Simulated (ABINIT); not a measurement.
# TlCl (Pm-3m): least direct gap against volume

The cell of TlCl (Pm-3m) is scaled evenly and the response computed anew at each volume, on one mesh.

It takes space group Pm-3m (No. 221, cubic). The conventional cell has a = 3.834 Å, b = 3.834 Å, c = 3.834 Å, α = 90.00°, β = 90.00°, γ = 90.00°. Around Tl on site a lie 8 Cl at 3.32 Å. Cl on site b has 8 Tl at 3.32 Å as nearest neighbours.

Method: ABINIT 10.8.3, PBE, independent particles, k-mesh 9×9×9, Lorentzian half width 0.04 eV.

Launch of the response step: `optic optic.abi`. The series took 4.3 min in all, its band step included, on 4 threads of Intel(R) Xeon(R) Processor @ 2.70GHz, with other jobs on the host.

| V/V₀ | V (Å³, primitive cell) | least direct gap (eV) |
| --- | --- | --- |
| 0.94 | 52.98 | ? |
| 0.97 | 54.67 | 2.3179 |
| 1.00 | 56.36 | 2.3719 |
| 1.03 | 58.05 | 2.4220 |
| 1.06 | 59.74 | 2.4679 |

For small changes the quantity should be close to linear in ln V.

Working, on the rows shown:

| x = ln(V/V₀) | y = least direct gap |
| --- | --- |
| -0.0304592 | 2.3179 |
| 0 | 2.3719 |
| 0.0295588 | 2.422 |
| 0.0582689 | 2.4679 |

Means: x̄ = 0.014342, ȳ = 2.3949. Σ(x − x̄)(y − ȳ) = 0.007399, Σ(x − x̄)² = 0.004374. Slope = 0.007399 / 0.004374 = 1.692; intercept = ȳ − slope · x̄ = 2.3707. The line misses the rows shown by at most 0.0013 eV.

Question: Fill in the last column of the withheld row.

Answer: At x = -0.061875 the line gives y = 2.266 eV. The run gave 2.2600 eV, so the extrapolation is off by 0.006 eV, 3 % of the range in the table.

Between the rows on either side of x = 0 the slope is (2.422 − 2.3179) / (0.029559 − (-0.030459)) = 1.734. That is a volume deformation potential of 1.7 eV: the least direct gap on this mesh narrows by 17 meV for each per cent of compression. The cell comes from an older database entry, whose edges can be off by a per cent or so. Spin-orbit coupling is left out.
